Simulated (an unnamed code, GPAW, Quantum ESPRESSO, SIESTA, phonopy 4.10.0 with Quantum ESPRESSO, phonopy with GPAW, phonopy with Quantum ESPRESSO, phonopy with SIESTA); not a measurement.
## BaZrO3 (Pm-3m): frozen phonons in the unit cell

Aim: the zone-centre modes of BaZrO3 (Pm-3m) from the forces on displaced atoms, in more than one program.

Calculated with Quantum ESPRESSO 7.5; DFT PBE, plane waves, GBRV ultrasoft pseudopotentials (first level).

**1. The structure**

The structure is cubic, space group Pm-3m (No. 221). Conventional cell: a = 4.191 Å, b = 4.191 Å, c = 4.191 Å, α = 90.00°, β = 90.00°, γ = 90.00°. Nearest to Ba lie 12 O at 2.96 Å. Nearest to Zr lie 6 O at 2.10 Å. O has 2 Zr at 2.10 Å and 4 Ba at 2.96 Å nearest. Farther neighbours and most contacts between anions are not listed.

As a file:

```cif
data_structure
_symmetry_space_group_name_H-M 'Pm-3m'
_symmetry_Int_Tables_number 221
_cell_length_a 4.1913
_cell_length_b 4.1913
_cell_length_c 4.1913
_cell_angle_alpha 90.000
_cell_angle_beta 90.000
_cell_angle_gamma 90.000
_cell_volume 73.63
loop_
_atom_site_label
_atom_site_type_symbol
_atom_site_symmetry_multiplicity
_atom_site_Wyckoff_symbol
_atom_site_fract_x
_atom_site_fract_y
_atom_site_fract_z
_atom_site_occupancy
Ba1 Ba 1 a 0.00000 0.00000 0.00000 1
Zr1 Zr 1 b 0.50000 0.50000 0.50000 1
O1 O 3 c 0.00000 0.50000 0.50000 1
```

**2. A first look**

A cheap run with smearing and empty bands tells whether the crystal has a gap, which sets the smearing width and the k meshes later on.

This step: DFT PBE, scalar-relativistic, plane waves, PAW; PAW set soft_1 (unnamed code).

input.yaml reads:

```yaml
crystal:
  lattice:
    - [4.19134, 0.0, 0.0]
    - [0.0, 4.19134, 0.0]
    - [0.0, 0.0, 4.19134]
  atoms:
    - { symbol: Ba, position: [0.0, 0.0, 0.0] }
    - { symbol: Zr, position: [0.5, 0.5, 0.5] }
    - { symbol: O, position: [0.0, 0.5, 0.5] }
    - { symbol: O, position: [0.5, 0.0, 0.5] }
    - { symbol: O, position: [0.5, 0.5, 0.0] }
kpoints:
  mp_grid: { grid: [4, 4, 4] }
hamiltonian:
  xc: pbe
  pseudopotentials: { kind: paw, paw: { folder: soft_1 } }
scf:
  occupations: { method: gaussian, width: 0.1 }
output:
  forces: true
  stress: true
  eigenvalues: true
```

Run with:

```
> dft run input.yaml --threads 4 --pin off --max-ram 9216MiB --backend cpu --events-out ev --progress --plain --runs-dir out
```

Numbers of over 12 decimals in the logs are rounded to 6 here.

What it wrote:

```text
Engine: dft, aarch64-unknown-linux-gnu
Pseudopotentials: kind: paw
Pseudopotential: Ba, paw, valence charge 10, recommended cutoff 420 eV (normal), soft_1/Ba.paw
Pseudopotential: Zr, paw, valence charge 12, recommended cutoff 420 eV (normal), soft_1/Zr.paw
Pseudopotential: O, paw, valence charge 6, recommended cutoff 420 eV (normal), soft_1/O.paw
Functional definition: PBE
  parameter kappa = 0.804
  parameter beta = 0.066725
  exchange = pbe_x(kappa = kappa, mu = beta*pi^2/3)
  correlation = pbe_c(beta = beta)
Crystal: 5 atoms, lattice volume = 73.631 Å³
Basis set: ecut = 420 eV, 1419 PW (Γ), exchange–correlation on 60×60×60 points (8 copies of the dense FFT grid, shifted against one another)
Bands: 25, of which v1, the nominal top of the filled ones, is band 20 counted from 1 (19 counted from 0)
Symmetry: 48 space group operations
Space group: Pm-3m (ITA 221), of the structure as read, at distance tolerance 4.2e-5 Å
[...]
--- Forces (eV/Å), atoms counted from 1 ---
  atom   1  Ba    -0.00000000     0.00000000    -0.00000000
  atom   2  Zr     0.00000000     0.00000000     0.00000000
  atom   3  O      0.00000000     0.00000000    -0.00000000
  atom   4  O      0.00000000    -0.00000000    -0.00000000
  atom   5  O      0.00000000    -0.00000000     0.00000000
  max |Σ_I F_I| component: 6.80e-29 eV/Å
--- Stress (GPa, compression-positive) ---
        4.073553       0.000000       0.000000
        0.000000       4.073553       0.000000
        0.000000       0.000000       4.073553
  P = ⅓ Tr σ = 4.0736 GPa (40.736 kbar)
--- Band table (eV; the first three rows and the last of 10) ---
  k-point 0: bands = [... 16 lower, 8.8160, 9.6215, 9.6215, 9.6215, 13.0536, 13.0536, 13.0536, 14.5636, ... 1 higher]
  k-point 1: bands = [... 16 lower, 8.4710, 8.5693, 9.4746, 9.4746, 13.2222, 14.2368, 14.2368, 15.3998, ... 1 higher]
  k-point 2: bands = [... 16 lower, 8.0941, 8.1774, 9.3920, 9.3920, 13.4200, 15.5318, 15.5318, 16.3294, ... 1 higher]
  k-point 9: bands = [... 16 lower, 7.3214, 9.8124, 9.8124, 9.8124, 15.8839, 15.8840, 15.8840, 16.8083, ... 1 higher]
[key lines of the parts left out:]
SCF converged after 8 iterations
Free energy (F): -11844.858821 eV
Fermi energy:    11.433017 eV
```

Run time: 0.48 s. Hardware: 4 threads of Arm Neoverse V2, shared host; peak memory 0.35 GiB.

Numbers from this step:

| Item | Value |
| --- | --- |
| pressure | 4.074 GPa |
| gap on the k-mesh | 3.241 eV |
| volume per atom | 14.73 Å³ |

A gap of 3.2 eV opens on this mesh, so the crystal is taken as an insulator; the start stands at 4.1 GPa.

**3. Relaxing the cell, Quantum ESPRESSO PBE**

A level has its own equilibrium cell, which is sought here; levels that aren't relaxed below take the first one's cell. Plane waves with GBRV ultrasoft potentials: the basis doesn't move with the atoms and converges with the cutoff.

This step: DFT PBE, plane waves, GBRV ultrasoft pseudopotentials (Quantum ESPRESSO 7.5).

relax.py reads:

```python
import os
import numpy as np
from ase.io import read, write
from ase.calculators.espresso import Espresso, EspressoProfile
from ase.constraints import FixSymmetry
from ase.optimize import BFGS
from ase.filters import FrechetCellFilter

def calculator(label):
    return Espresso(profile=EspressoProfile(command='mpirun -n 4 pw.x -nk 4', pseudo_dir=os.path.abspath('pseudo')), directory=label,
                    pseudopotentials={'Ba': 'Ba.upf', 'Zr': 'Zr.upf', 'O': 'O.upf'}, kpts=(6, 6, 6),
                    input_data=dict(ecutwfc=61.0, ecutrho=366.0, occupations='smearing', smearing='gaussian', degauss=0.002, conv_thr=1e-10,
                                    mixing_beta=0.7, electron_maxstep=200, tprnfor=True, tstress=True))

atoms = read('POSCAR')
atoms.set_constraint(FixSymmetry(atoms, symprec=1e-3))
atoms.calc = calculator('relax')
opt = BFGS(FrechetCellFilter(atoms), trajectory='relax.traj')
if not opt.run(fmax=0.002, steps=80):
    raise RuntimeError('relaxation not converged')
print('cell', atoms.cell.cellpar().round(4), 'volume per atom', round(atoms.get_volume() / len(atoms), 4))
```

POSCAR reads:

```
Ba Zr O 
 1.0000000000000000
     4.1913400000000003    0.0000000000000000    0.0000000000000000
     0.0000000000000000    4.1913400000000003    0.0000000000000000
     0.0000000000000000    0.0000000000000000    4.1913400000000003
 Ba  Zr  O  
   1   1   3
Direct
  0.0000000000000000  0.0000000000000000  0.0000000000000000
  0.5000000000000000  0.5000000000000000  0.5000000000000000
  0.0000000000000000  0.5000000000000000  0.5000000000000000
  0.5000000000000000  0.0000000000000000  0.5000000000000000
  0.5000000000000000  0.5000000000000000  0.0000000000000000
```

Run with:

```
> python relax.py
```

What it wrote:

```text
[clock times left out]
Step          Energy          fmax
BFGS:    0    -3634.093320        0.416769
BFGS:    1    -3634.100367        0.362680
BFGS:    2    -3634.123194        0.012439
BFGS:    3    -3634.123244        0.000431
cell [ 4.2312  4.2312  4.2312 90.     90.     90.    ] volume per atom 15.15
```

Hardware: 4 MPI ranks.

Step by step:

| step | energy less that of the first step (eV) | volume (Å³) |
| --- | --- | --- |
| 1 | 0.0000 | 73.63 |
| 2 | -0.0070 | 73.89 |
| 3 | -0.0299 | 75.69 |
| 4 | -0.0299 | 75.75 |

| conventional cell, symmetrised | before | after | change |
| --- | --- | --- | --- |
| a (Å) | 4.191 | 4.231 | +1.0 % |
| b (Å) | 4.191 | 4.231 | +1.0 % |
| c (Å) | 4.191 | 4.231 | +1.0 % |
| volume (Å³/atom) | 14.73 | 15.15 | +2.9 % |

The relaxed structure:

```
CELL_PARAMETERS angstrom
4.23117 0.00000 0.00000
0.00000 4.23117 0.00000
0.00000 0.00000 4.23117
ATOMIC_POSITIONS crystal
Ba 0.00000 0.00000 0.00000
Zr 0.50000 0.50000 0.50000
O 0.00000 0.50000 0.50000
O 0.50000 0.00000 0.50000
O 0.50000 0.50000 0.00000
```

Numbers from this step:

* volume per atom: 15.15 Å³

The cutoff is raised for this step, since the stress converges more slowly than the forces and a low one would shrink the cell.

**4. Displaced cells, Quantum ESPRESSO PBE (own cell)**

At the zone centre all cells move alike, so single atoms of the unit cell are moved, by 0.01 Å along the few directions that symmetry leaves unlike.

forces.py reads:

```python
import os
import numpy as np
from ase.io import read, write
from ase.calculators.espresso import Espresso, EspressoProfile
from glob import glob

def calculator(label):
    return Espresso(profile=EspressoProfile(command='mpirun -n 4 pw.x -nk 4', pseudo_dir=os.path.abspath('pseudo')), directory=label,
                    pseudopotentials={'Ba': 'Ba.upf', 'Zr': 'Zr.upf', 'O': 'O.upf'}, kpts=(6, 6, 6),
                    input_data=dict(ecutwfc=45.0, ecutrho=270.0, occupations='smearing', smearing='gaussian', degauss=0.002, conv_thr=1e-10,
                                    mixing_beta=0.7, electron_maxstep=200, tprnfor=True, tstress=False))

forces = []
for name in sorted(glob('POSCAR-*')):
    atoms = read(name, format='vasp')
    atoms.calc = calculator(name.replace('POSCAR', 'disp'))
    forces.append(atoms.get_forces())
    print(name, 'energy', round(atoms.get_potential_energy(), 6), 'eV  largest force', round(float(abs(forces[-1]).max()), 5), 'eV/A', flush=True)
np.save('forces.npy', np.array(forces))
```

POSCAR reads:

```
Ba Zr O 
 1.0000000000000000
     4.2311731999999980    0.0000000000000000    0.0000000000000000
     0.0000000000000000    4.2311731999999980    0.0000000000000000
     0.0000000000000000    0.0000000000000000    4.2311731999999980
 Ba  Zr  O  
   1   1   3
Direct
  0.0000000000000000  0.0000000000000000  0.0000000000000000
  0.5000000000000000  0.5000000000000000  0.5000000000000000
  0.0000000000000000  0.5000000000000000  0.5000000000000000
  0.5000000000000000  0.0000000000000000  0.5000000000000000
  0.5000000000000000  0.5000000000000000  0.0000000000000000
```

displace.py reads:

```python
import phonopy
from phonopy.interface.calculator import read_crystal_structure, write_supercells_with_displacements

cell, info = read_crystal_structure('POSCAR', interface_mode='vasp')
ph = phonopy.Phonopy(cell, supercell_matrix=[1, 1, 1], primitive_matrix='P')
ph.generate_displacements(distance=0.01)
write_supercells_with_displacements('vasp', ph.supercell, ph.supercells_with_displacements)
ph.save('phonopy_disp.yaml')
print(len(ph.supercells_with_displacements), 'displaced supercells of', len(ph.supercell), 'atoms')
```

Run with:

```
> python displace.py
> python forces.py
```

What it wrote:

```text
POSCAR-001 energy -3634.094492 eV  largest force 0.03209 eV/A
POSCAR-002 energy -3634.094307 eV  largest force 0.06913 eV/A
POSCAR-003 energy -3634.094322 eV  largest force 0.07438 eV/A
```

The largest force components lie between 0.032 and 0.074 eV/Å. The forces are taken at 45 Ry, well under the cutoff of the relaxation, so they carry a larger basis error.

**5. Force constants by phonopy, Quantum ESPRESSO PBE (own cell)**

Forces over shifts give the constants, symmetry fills in the rest, and the drift of the forces is removed so that the acoustic modes vanish at Γ.

phonons.py reads:

```python
import numpy as np
import phonopy

ph = phonopy.load('phonopy_disp.yaml', produce_fc=False, is_nac=False)
f = np.load('forces.npy')
ph.forces = f - f.mean(axis=1, keepdims=True)
ph.produce_force_constants()
ph.symmetrize_force_constants()
ph.run_qpoints([[0, 0, 0]])
print('THz', np.round(ph.qpoints.frequencies[0], 3))
ph.set_irreps([0, 0, 0], degeneracy_tolerance=0.05)
ph.show_irreps()
```

Run with:

```
> python phonons.py
```

What it wrote:

```text
THz [-0.    -0.     0.     2.805  2.805  2.805  5.431  5.431  5.431  5.743
  5.743  5.743 14.052 14.052 14.052]

-------------------------------
  Irreducible representations
-------------------------------
q-point: [0. 0. 0.]
Point group: m-3m
Point group at q-point: m-3m

Original rotation matrices:

     1         2         3         4         5         6
 --------  --------  --------  --------  --------  --------
  1  0  0  -1  0  0   0 -1  0   0  1  0  -1  0  0   1  0  0
  0  1  0   0 -1  0   1  0  0  -1  0  0   0 -1  0   0  1  0
  0  0  1   0  0 -1   0  0  1   0  0 -1   0  0  1   0  0 -1

     7         8         9        10        11        12
 --------  --------  --------  --------  --------  --------
  0  1  0   0 -1  0   1  0  0  -1  0  0   0 -1  0   0  1  0
 -1  0  0   1  0  0   0 -1  0   0  1  0  -1  0  0   1  0  0
  0  0  1   0  0 -1   0  0 -1   0  0  1   0  0 -1   0  0  1

    13        14        15        16        17        18
 --------  --------  --------  --------  --------  --------
 -1  0  0   1  0  0   0  1  0   0 -1  0   0  0  1   0  0 -1
  0  1  0   0 -1  0   1  0  0  -1  0  0   1  0  0  -1  0  0
  0  0 -1   0  0  1   0  0 -1   0  0  1   0  1  0   0 -1  0

    19        20        21        22        23        24
 --------  --------  --------  --------  --------  --------
  0  0  1   0  0 -1   0  0  1   0  0 -1   0  0  1   0  0 -1
  0 -1  0   0  1  0  -1  0  0   1  0  0   0  1  0   0 -1  0
  1  0  0  -1  0  0   0 -1  0   0  1  0  -1  0  0   1  0  0

    25        26        27        28        29        30
 --------  --------  --------  --------  --------  --------
  0  0 -1   0  0  1   0  0 -1   0  0  1   0  0 -1   0  0  1
  1  0  0  -1  0  0   0 -1  0   0  1  0  -1  0  0   1  0  0
  0 -1  0   0  1  0  -1  0  0   1  0  0   0  1  0   0 -1  0

    31        32        33        34        35        36
 --------  --------  --------  --------  --------  --------
  0  0 -1   0  0  1   0  1  0   0 -1  0   1  0  0  -1  0  0
[...]
37        38        39        40        41        42
 --------  --------  --------  --------  --------  --------
[...]
43        44        45        46        47        48
 --------  --------  --------  --------  --------  --------
[...]
Transformation matrix:

 1.000  0.000  0.000
 0.000  1.000  0.000
 0.000  0.000  1.000

Rotation matrices after transformation matrix:

     E         i        C4        S4       C4^2       sgh
 --------  --------  --------  --------  --------  --------
[...]
C4        S4       C4^2       sgh       C2        sgd
 --------  --------  --------  --------  --------  --------
[...]
C4^2       sgh       C2        sgd       C3        S6
 --------  --------  --------  --------  --------  --------
[...]
C2        sgd       C3        S6        C4        S4
 --------  --------  --------  --------  --------  --------
[...]
C3        S6        C2        sgd       C3        S6
 --------  --------  --------  --------  --------  --------
[...]
C4        S4        C3        S6        C4        S4
 --------  --------  --------  --------  --------  --------
[...]
0  1  0   0 -1  0   0  0  1   0  0 -1   0  0  1   0  0 -1
  1  0  0  -1  0  0   1  0  0  -1  0  0   0 -1  0   0  1  0

    C3        S6        C2        sgd       C3        S6
 --------  --------  --------  --------  --------  --------
  0 -1  0   0  1  0  -1  0  0   1  0  0   0 -1  0   0  1  0
  0  0  1   0  0 -1   0  0  1   0  0 -1   0  0 -1   0  0  1
 -1  0  0   1  0  0   0  1  0   0 -1  0   1  0  0  -1  0  0

    C2        sgd       C3        S6        C4        S4
 --------  --------  --------  --------  --------  --------
 -1  0  0   1  0  0   0  1  0   0 -1  0   1  0  0  -1  0  0
  0  0 -1   0  0  1   0  0 -1   0  0  1   0  0 -1   0  0  1
  0 -1  0   0  1  0  -1  0  0   1  0  0   0  1  0   0 -1  0

Character table:

  1 (  -0.000): T1u
    ( 3,   0.0) ( 3, 180.0) ( 1,   0.0) ( 1, 180.0) ( 1, 180.0) ( 1,   0.0)
    ( 1,   0.0) ( 1, 180.0) ( 1, 180.0) ( 1,   0.0) ( 1, 180.0) ( 1,   0.0)
    ( 1, 180.0) ( 1,   0.0) ( 1, 180.0) ( 1,   0.0) ( 0,   0.0) ( 0,   0.0)
    ( 1, 180.0) ( 1,   0.0) ( 0,   0.0) ( 0,   0.0) ( 1,   0.0) ( 1, 180.0)
    ( 0,   0.0) ( 0,   0.0) ( 1, 180.0) ( 1,   0.0) ( 0,   0.0) ( 0,   0.0)
    ( 1,   0.0) ( 1, 180.0) ( 0,   0.0) ( 0,   0.0) ( 1,   0.0) ( 1, 180.0)
    ( 0,   0.0) ( 0,   0.0) ( 1, 180.0) ( 1,   0.0) ( 0,   0.0) ( 0,   0.0)
    ( 1, 180.0) ( 1,   0.0) ( 0,   0.0) ( 0,   0.0) ( 1,   0.0) ( 1, 180.0)

  4 (   2.805): T1u
    ( 3,   0.0) ( 3, 180.0) ( 1,   0.0) ( 1, 180.0) ( 1, 180.0) ( 1,   0.0)
    ( 1,   0.0) ( 1, 180.0) ( 1, 180.0) ( 1,   0.0) ( 1, 180.0) ( 1,   0.0)
    ( 1, 180.0) ( 1,   0.0) ( 1, 180.0) ( 1,   0.0) ( 0,   0.0) ( 0,   0.0)
    ( 1, 180.0) ( 1,   0.0) ( 0,   0.0) ( 0,   0.0) ( 1,   0.0) ( 1, 180.0)
    ( 0,   0.0) ( 0,   0.0) ( 1, 180.0) ( 1,   0.0) ( 0,   0.0) ( 0,   0.0)
    ( 1,   0.0) ( 1, 180.0) ( 0,   0.0) ( 0,   0.0) ( 1,   0.0) ( 1, 180.0)
    ( 0,   0.0) ( 0,   0.0) ( 1, 180.0) ( 1,   0.0) ( 0,   0.0) ( 0,   0.0)
    ( 1, 180.0) ( 1,   0.0) ( 0,   0.0) ( 0,   0.0) ( 1,   0.0) ( 1, 180.0)

  7 (   5.431): T1u
[...]
10 (   5.743): T2u
[...]
13 (  14.052): T1u
    ( 3,   0.0) ( 3, 180.0) ( 1,   0.0) ( 1, 180.0) ( 1, 180.0) ( 1,   0.0)
    ( 1,   0.0) ( 1, 180.0) ( 1, 180.0) ( 1,   0.0) ( 1, 180.0) ( 1,   0.0)
    ( 1, 180.0) ( 1,   0.0) ( 1, 180.0) ( 1,   0.0) ( 0,   0.0) ( 0,   0.0)
    ( 1, 180.0) ( 1,   0.0) ( 0,   0.0) ( 0,   0.0) ( 1,   0.0) ( 1, 180.0)
    ( 0,   0.0) ( 0,   0.0) ( 1, 180.0) ( 1,   0.0) ( 0,   0.0) ( 0,   0.0)
    ( 1,   0.0) ( 1, 180.0) ( 0,   0.0) ( 0,   0.0) ( 1,   0.0) ( 1, 180.0)
    ( 0,   0.0) ( 0,   0.0) ( 1, 180.0) ( 1,   0.0) ( 0,   0.0) ( 0,   0.0)
    ( 1, 180.0) ( 1,   0.0) ( 0,   0.0) ( 0,   0.0) ( 1,   0.0) ( 1, 180.0)
```

Worked out from the results:

```yaml
highest_optical_zone_centre_mode_no_lo_to_term: 468.7 cm⁻¹
lowest_optical_zone_centre_mode: 93.56 cm⁻¹
```

No LO-TO term; unit eigenvectors of the mass-weighted matrix. Modes at Γ, with each element's share of the kinetic energy:

| mode | frequency (cm⁻¹) | symmetry | Ba % | Zr % | O % |
| --- | --- | --- | --- | --- | --- |
| 1 | 0.0 | T1u | 50 | 33 | 17 |
| 2 | 0.0 | T1u | 50 | 33 | 17 |
| 3 | 0.0 | T1u | 50 | 33 | 17 |
| 4 | 93.6 | T1u | 43 | 10 | 47 |
| 5 | 93.6 | T1u | 43 | 10 | 47 |
| 6 | 93.6 | T1u | 43 | 10 | 47 |
| 7 | 181.2 | T1u | 7 | 56 | 37 |
| 8 | 181.2 | T1u | 7 | 56 | 37 |
| 9 | 181.2 | T1u | 7 | 56 | 37 |
| 10 | 191.6 | T2u | 0 | 0 | 100 |
| 11 | 191.6 | T2u | 0 | 0 | 100 |
| 12 | 191.6 | T2u | 0 | 0 | 100 |
| 13 | 468.7 | T1u | 0 | 1 | 99 |
| 14 | 468.7 | T1u | 0 | 1 | 99 |
| 15 | 468.7 | T1u | 0 | 1 | 99 |

Displacements in mode 5 (93.6 cm⁻¹), the largest set to 1:
```
Ba1  0.52  0.00  0.00
Zr2 -0.31  0.00  0.00
O3  -0.69  0.00  0.00
O4  -1.00  0.00  0.00
O5  -1.00  0.00  0.00
```

Displacements in mode 13 (468.7 cm⁻¹), the largest set to 1:
```
Ba1 -0.01  0.00  0.00
Zr2 -0.03  0.00  0.00
O3   1.00  0.00  0.00
O4  -0.34  0.00  0.00
O5  -0.34  0.00  0.00
```

The lowest optical mode at Γ lies at 94 cm⁻¹.

**6. Forces on displaced atoms, SIESTA PBE SZP**

Strictly confined atomic orbitals (SZP) keep the basis small; forces then carry an error of the basis and a ripple from the real-space grid.

This step: DFT PBE, numerical atomic orbitals (SZP), PseudoDojo norm-conserving pseudopotentials converted to PSML (SIESTA 5.4.2).

forces.py reads:

```python
import os
import numpy as np
from ase.io import read, write
from ase.units import Rydberg
from ase.calculators.siesta import Siesta
from ase.calculators.siesta.parameters import Species
from glob import glob

def calculator(label):
    return Siesta(label='siesta', directory=label, command='mpirun -n 4 siesta < PREFIX.fdf > PREFIX.out', xc='PBE', basis_set='SZP',
                  energy_shift=0.005 * Rydberg, mesh_cutoff=800 * Rydberg, spin='non-polarized', pseudo_path=os.path.abspath('pseudo'), symlink_pseudos=True,
                  species=[Species(symbol=e, basis_set='SZP', pseudopotential=e + '.psml') for e in ['Ba', 'Zr', 'O']],
                  fdf_arguments={'kgrid.MonkhorstPack': ['6 0 0 0.0', '0 6 0 0.0', '0 0 6 0.0'], 'SCF.DM.Tolerance': 1e-6, 'MaxSCFIterations': 200, 'SCF.MustConverge': True,
                                 'ElectronicTemperature': '0.01 eV', 'SCF.Mixer.Weight': 0.2, 'SCF.Mixer.History': 8, 'Diag.ParallelOverK': True,
                                 'Grid.CellSampling': ['0.5 0.5 0.0', '0.5 0.0 0.5', '0.0 0.5 0.5']})

forces = []
for name in sorted(glob('POSCAR-*')):
    atoms = read(name, format='vasp')
    atoms.calc = calculator(name.replace('POSCAR', 'disp'))
    forces.append(atoms.get_forces())
    print(name, 'energy', round(atoms.get_potential_energy(), 6), 'eV  largest force', round(float(abs(forces[-1]).max()), 5), 'eV/A', flush=True)
np.save('forces.npy', np.array(forces))
```

POSCAR is that of step 4.

displace.py is that of step 4.

Run with:

```
> python displace.py
> python forces.py
```

What it wrote:

```text
POSCAR-001 energy -3496.837632 eV  largest force 0.06434 eV/A
POSCAR-002 energy -3496.837696 eV  largest force 0.05265 eV/A
POSCAR-003 energy -3496.837555 eV  largest force 0.08726 eV/A
```

Numbers from this step:

```
net force left over, by displaced cell : 1.10e-4, 3.20e-4, 0.00148 eV/Å
```

The largest force components lie between 0.053 and 0.087 eV/Å.

(Part 1 of 2 ends here.)

[Host names and launcher messages were left out of these logs when they were recorded.]

[Logs are printed without paths, hosts, clocks, repeated set-up lines and the standing remarks that a program may print on its own settings, such as how far it seeks lower states.]

[Hosts, paths, dates, database ids (printed as entryN), source tags and the programs' standing remarks are cut or masked in the printed files.]
